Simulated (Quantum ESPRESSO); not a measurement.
**InP (F-43m): converging a phonon run**

Aim: how the phonons of InP (F-43m) move with one setting, and at what cost.

Main program and level: Quantum ESPRESSO 7.5; DFT LDA, scalar-relativistic, plane waves, PseudoDojo norm-conserving pseudopotentials.

**Measured values to reproduce.**

“Effect of the Indentation Load on the Raman Spectra of the InP Crystal” (2022, pmc:9331096) reports for InP, zinc blende (B3), by confocal micro-Raman, 532 nm (undoped (001) wafer, vertical gradient freeze, not indented): Raman mode (TO) 306.9 ± 0.3 cm⁻¹ [TO mode is forbidden in backscattering from a (001) surface, so the line is weak].

The database entry behind the starting cell differs from later determinations by our own check (0.1 to 0.3 % short, probably kX units), so it need not match the best structure at ambient conditions.

### Step 1. Set-up

Symmetry: F-43m, No. 216, cubic system. Conventional cell: a = 5.861 Å, b = 5.861 Å, c = 5.861 Å, α = 90.00°, β = 90.00°, γ = 90.00°. In has 4 P at 2.54 Å nearest. Nearest to P lie 4 In at 2.54 Å. Farther neighbours are not listed.

### Step 2. A probe with smearing

A cheap run with smearing and empty bands tells whether the crystal has a gap, which decides between fixed occupations and smearing later on.

Contents of probe.in:

```
&CONTROL
  calculation = 'scf'
  prefix      = 'x'
  outdir      = './tmp'
  pseudo_dir  = './pseudo'
  tprnfor     = .true.
  tstress     = .true.
  verbosity   = 'high'
/
&SYSTEM
  ibrav       = 2
  celldm(1)   = 11.07568482
  nat         = 2
  ntyp        = 2
  ecutwfc     = 77.0
  occupations = 'smearing'
  smearing    = 'gaussian'
  degauss     = 0.01
/
&ELECTRONS
  conv_thr         = 1.0d-07
  mixing_beta      = 0.7
  electron_maxstep = 100
/
ATOMIC_SPECIES
 In    114.8180  In.upf
 P      30.9738  P.upf
ATOMIC_POSITIONS crystal
 In     0.000000000   0.000000000   0.000000000
 P      0.250000000   0.250000000   0.250000000
K_POINTS automatic
 6 6 6 0 0 0
```

The run is started by

```console
OMP_NUM_THREADS=1 mpirun -n 8 pw.x -nk 8 -in probe.in > probe.out
```

Log:

```text
[banners, grids, parts of the stress and lines that vanish by symmetry left out]
Program PWSCF v.7.5
     bravais-lattice index     =            2
     lattice parameter (alat)  =      11.0757  a.u.
[...]
kinetic-energy cutoff     =      77.0000  Ry
     charge density cutoff     =     308.0000  Ry
     scf convergence threshold =      1.0E-07
[...]
Exchange-correlation= SLA  PW   NOGX NOGC
                           (   1   4   0   0   0   0   0)
[...]
24 Sym. Ops. (no inversion) found
[...]
(     0          1          0      )
                  (     0          0          1      )
[...]
(  0.0000000  1.0000000  0.0000000 )
                  (  0.0000000  0.0000000  1.0000000 )
[...]
(     1          0         -1      )
                  (     0          0         -1      )
[...]
(  0.0000000  1.0000000  0.0000000 )
[...]
(    -1          0          1      )
                  (    -1          0          0      )
[...]
(  0.0000000  0.0000000  1.0000000 )
                  (  0.0000000 -1.0000000  0.0000000 )
[...]
number of k points=    16  Gaussian smearing, width (Ry)=  0.0100
[...]
End of self-consistent calculation
[...]
the Fermi energy is     7.1494 ev
!    total energy              =    -146.43744945 Ry
[...]
convergence has been achieved in   6 iterations
[...]
atom    1 type  1   force =     0.00000000    0.00000000    0.00000000
     atom    2 type  2   force =     0.00000000    0.00000000    0.00000000
[...]
Total force =     0.000000     Total SCF correction =     0.000000
[...]
total   stress  (Ry/bohr**3)                   (kbar)     P=      -13.92
[...]
XML data file, charge density, pseudopotentials, collected wavefunctions

   JOB DONE.
```

The job ended after 2.5 s (8 MPI ranks of Arm Neoverse V1, shared host).

This step gave:

* volume per atom: 25.17 Å³
* pressure: -1.392 GPa
* gap on the k-mesh: 0.4830 eV

A gap of 0.48 eV opens on this mesh, so the crystal is taken as an insulator; the start stands at -1.4 GPa.

### Step 3. Relaxation

The relaxation runs at a cutoff a fifth above that of the response, since stress converges more slowly with the basis than frequencies do. Forces and stress are brought to rest with tight thresholds.

Contents of relax.in:

```
&CONTROL
  calculation   = 'vc-relax'
  prefix        = 'x'
  outdir        = './tmp'
  pseudo_dir    = './pseudo'
  tprnfor       = .true.
  tstress       = .true.
  forc_conv_thr = 2.0d-05
  etot_conv_thr = 1.0d-07
  nstep         = 40
/
&SYSTEM
  ibrav       = 2
  celldm(1)   = 11.07568482
  nat         = 2
  ntyp        = 2
  ecutwfc     = 92
  occupations = 'fixed'
  nbnd        = 11
/
&ELECTRONS
  conv_thr         = 1.0d-11
  mixing_beta      = 0.7
  electron_maxstep = 100
/
&IONS
/
&CELL
  press_conv_thr = 0.2
/
ATOMIC_SPECIES
 In    114.8180  In.upf
 P      30.9738  P.upf
ATOMIC_POSITIONS crystal
 In     0.000000000   0.000000000   0.000000000
 P      0.250000000   0.250000000   0.250000000
K_POINTS automatic
 10 10 10 0 0 0
```

The run is started by

```console
OMP_NUM_THREADS=1 mpirun -n 8 pw.x -nk 8 -in relax.in > relax.out
```

Log:

```text
[banners, grids, parts of the stress and lines that vanish by symmetry left out]
[banner, memory and clock lines left out]
Program PWSCF v.7.5

[...]
kinetic-energy cutoff     =      92.0000  Ry
     charge density cutoff     =     368.0000  Ry
     scf convergence threshold =      1.0E-11
[...]
energy convergence thresh.=      1.0E-07
     force convergence thresh. =      2.0E-05
     press convergence thresh. =      2.0E-01
     Exchange-correlation= SLA  PW   NOGX NOGC
                           (   1   4   0   0   0   0   0)
[...]
24 Sym. Ops. (no inversion) found
[...]
number of k points=    47
[...]
End of self-consistent calculation
[...]
highest occupied, lowest unoccupied level (ev):     6.8814    7.3682
!    total energy              =    -146.43855060 Ry
[...]
convergence has been achieved in  11 iterations
[...]
atom    1 type  1   force =     0.00000000    0.00000000    0.00000000
     atom    2 type  2   force =     0.00000000    0.00000000    0.00000000
     Total force =     0.000000     Total SCF correction =     0.000000
[...]
total   stress  (Ry/bohr**3)                   (kbar)     P=      -13.42
[...]
number of bfgs steps    =   0
[...]
CELL_PARAMETERS (alat= 11.07568482)
[...]
ATOMIC_POSITIONS (crystal)
In               0.0000000000        0.0000000000        0.0000000000
P                0.2500000000        0.2500000000        0.2500000000
[...]
New effective cutoffs (rho, wfc):  368.56   92.42
[...]
End of self-consistent calculation
[...]
highest occupied, lowest unoccupied level (ev):     6.9697    7.4940
!    total energy              =    -146.43872661 Ry
[...]
convergence has been achieved in   5 iterations
[...]
atom    1 type  1   force =     0.00000000    0.00000000    0.00000000
     atom    2 type  2   force =    -0.00000000    0.00000000   -0.00000000
     Total force =     0.000000     Total SCF correction =     0.000000
[...]
total   stress  (Ry/bohr**3)                   (kbar)     P=       -8.89
[...]
number of bfgs steps    =   1
[...]
CELL_PARAMETERS (alat= 11.07568482)
[...]
ATOMIC_POSITIONS (crystal)
In              -0.0000000000        0.0000000000       -0.0000000000
P                0.2500000000        0.2500000000        0.2500000000
[...]
New effective cutoffs (rho, wfc):  371.10   93.06
[...]
End of self-consistent calculation
[...]
highest occupied, lowest unoccupied level (ev):     7.1038    7.6845
!    total energy              =    -146.43885330 Ry
[...]
convergence has been achieved in   8 iterations
[...]
atom    1 type  1   force =     0.00000000    0.00000000    0.00000000
     atom    2 type  2   force =    -0.00000000   -0.00000000    0.00000000
     Total force =     0.000000     Total SCF correction =     0.000000
[...]
total   stress  (Ry/bohr**3)                   (kbar)     P=       -1.82
[...]
number of bfgs steps    =   2
[...]
CELL_PARAMETERS (alat= 11.07568482)
[...]
ATOMIC_POSITIONS (crystal)
[...]
New effective cutoffs (rho, wfc):  371.75   93.22
[...]
End of self-consistent calculation
[...]
highest occupied, lowest unoccupied level (ev):     7.1382    7.7334
!    total energy              =    -146.43885859 Ry
[...]
convergence has been achieved in   7 iterations
[...]
atom    1 type  1   force =     0.00000000    0.00000000    0.00000000
     atom    2 type  2   force =    -0.00000000   -0.00000000   -0.00000000
     Total force =     0.000000     Total SCF correction =     0.000000
[...]
total   stress  (Ry/bohr**3)                   (kbar)     P=        0.04
[...]
number of bfgs steps    =   3
[...]
small trust_radius: resetting bfgs history
[...]
CELL_PARAMETERS (alat= 11.07568482)
[...]
ATOMIC_POSITIONS (crystal)
[...]
New effective cutoffs (rho, wfc):  371.74   93.22
[...]
End of self-consistent calculation
[...]
highest occupied, lowest unoccupied level (ev):     7.1380    7.7329
!    total energy              =    -146.43885859 Ry
[...]
convergence has been achieved in   3 iterations
[...]
atom    1 type  1   force =     0.00000000    0.00000000    0.00000000
     atom    2 type  2   force =     0.00000000    0.00000000   -0.00000000
     Total force =     0.000000     Total SCF correction =     0.000000
[...]
total   stress  (Ry/bohr**3)                   (kbar)     P=        0.03
[...]
bfgs converged in   5 scf cycles and   4 bfgs steps
[...]
End of BFGS Geometry Optimization
     Final enthalpy           =    -146.4388585874 Ry
     File ./tmp/x.bfgs deleted, as requested
[...]
CELL_PARAMETERS (alat= 11.07568482)
[...]
ATOMIC_POSITIONS (crystal)
In              -0.0000000000        0.0000000000       -0.0000000000
P                0.2500000000        0.2500000000        0.2500000000
[...]
Final scf calculation at the relaxed structure.
[...]
kinetic-energy cutoff     =      92.0000  Ry
     charge density cutoff     =     368.0000  Ry
     scf convergence threshold =      1.0E-13
[...]
press convergence thresh. =      2.0E-01
     Exchange-correlation= SLA  PW   NOGX NOGC
                           (   1   4   0   0   0   0   0)
[...]
24 Sym. Ops. (no inversion) found
[...]
number of k points=    47
[...]
c_bands:  1 eigenvalues not converged
     c_bands:  1 eigenvalues not converged
[...]
End of self-consistent calculation
[...]
highest occupied, lowest unoccupied level (ev):     7.1380    7.7329
!    total energy              =    -146.43885703 Ry
[...]
convergence has been achieved in  12 iterations
[...]
atom    1 type  1   force =    -0.00000000   -0.00000000    0.00000000
     atom    2 type  2   force =     0.00000000    0.00000000   -0.00000000
     Total force =     0.000000     Total SCF correction =     0.000000
[...]
total   stress  (Ry/bohr**3)                   (kbar)     P=        0.04
[...]
XML data file, charge density, pseudopotentials, collected wavefunctions
```

Elapsed: 34 s, on 8 MPI ranks; 4.5 min of CPU time.

Relaxation path:

```csv
step,energy less that of the first step (eV),largest force (eV/Å),pressure (GPa),volume (Å³)
1,0.0000,0.0000,-1.34,50.33
2,-0.0024,0.0000,-0.89,49.99
3,-0.0041,0.0000,-0.18,49.48
4,-0.0042,0.0000,0.00,49.35
5,-0.0042,0.0000,0.00,49.35
6,-0.0042,0.0000,0.00,49.35
```

```csv
"conventional cell, symmetrised",before,after,change
a (Å),5.861,5.823,-0.7 %
b (Å),5.861,5.823,-0.7 %
c (Å),5.861,5.823,-0.7 %
volume (Å³/atom),25.17,24.67,-2.0 %
```

Final coordinates:

```
In P
1.0
    -2.91127    0.00000    2.91127
     0.00000    2.91127    2.91127
    -2.91127    2.91127    0.00000
In P
1 1
Direct
  0.00000 0.00000 0.00000
  0.25000 0.25000 0.25000
```

The last row of the table of steps is pw.x's closing run on a basis chosen anew for the final cell, so its energy can jump.

Read from the output:

* volume per atom: 24.67 Å³
* pressure: 0.004 GPa
* gap on the k-mesh: 0.5949 eV

The volume changes by -2.0 % from the cell with which this run began.

### Step 4. Self-consistent run for the response

Perturbation theory inherits every error of the wavefunctions, so the threshold is set near the limit of the arithmetic. With a gap, occupations are fixed, which also allows the response to an electric field.

Contents of scf.in:

```
&CONTROL
  calculation = 'scf'
  prefix      = 'x'
  outdir      = './tmp'
  pseudo_dir  = './pseudo'
  tprnfor     = .true.
  tstress     = .true.
/
&SYSTEM
  ibrav       = 2
  celldm(1)   = 11.0029994
  nat         = 2
  ntyp        = 2
  ecutwfc     = 77.0
  occupations = 'fixed'
  nbnd        = 11
/
&ELECTRONS
  conv_thr         = 1.0d-12
  mixing_beta      = 0.7
  electron_maxstep = 100
/
ATOMIC_SPECIES
 In    114.8180  In.upf
 P      30.9738  P.upf
ATOMIC_POSITIONS crystal
 In     0.000000000   0.000000000   0.000000000
 P      0.250000000   0.250000000   0.250000000
K_POINTS automatic
 12 12 12 0 0 0
```

The run is started by

```console
OMP_NUM_THREADS=1 mpirun -n 8 pw.x -nk 8 -in scf.in > scf.out
```

Log:

```text
[banners, grids, parts of the stress and lines that vanish by symmetry left out]
[banner, memory and clock lines left out]
Program PWSCF v.7.5

[...]
kinetic-energy cutoff     =      77.0000  Ry
     charge density cutoff     =     308.0000  Ry
     scf convergence threshold =      1.0E-12
[...]
Exchange-correlation= SLA  PW   NOGX NOGC
                           (   1   4   0   0   0   0   0)
[...]
24 Sym. Ops. (no inversion) found
[...]
number of k points=    72
[...]
End of self-consistent calculation
[...]
highest occupied, lowest unoccupied level (ev):     7.1376    7.7328
!    total energy              =    -146.43886520 Ry
[...]
convergence has been achieved in  10 iterations
[...]
atom    1 type  1   force =     0.00000000    0.00000000    0.00000000
     atom    2 type  2   force =    -0.00000000   -0.00000000    0.00000000
     Total force =     0.000000     Total SCF correction =     0.000000
[...]
total   stress  (Ry/bohr**3)                   (kbar)     P=        0.04
[...]
XML data file, charge density, pseudopotentials, collected wavefunctions
```

Elapsed: 10 s, on 8 MPI ranks.

Numbers from this step:

| Item | Value |
| --- | --- |
| gap on the k-mesh | 0.5952 eV |

The cell stands at 0.004 GPa, close enough for phonons.

[end of part 1 of 4]

[Host names and launcher messages were left out of these logs when they were recorded.]

[Logs are printed without paths, hosts, clocks, repeated set-up lines and the standing remarks that a program may print on its own settings, such as how far it seeks lower states.]

[Hosts, paths, dates, database ids (printed as entryN), source tags and the programs' standing remarks are cut or masked in the printed files.]
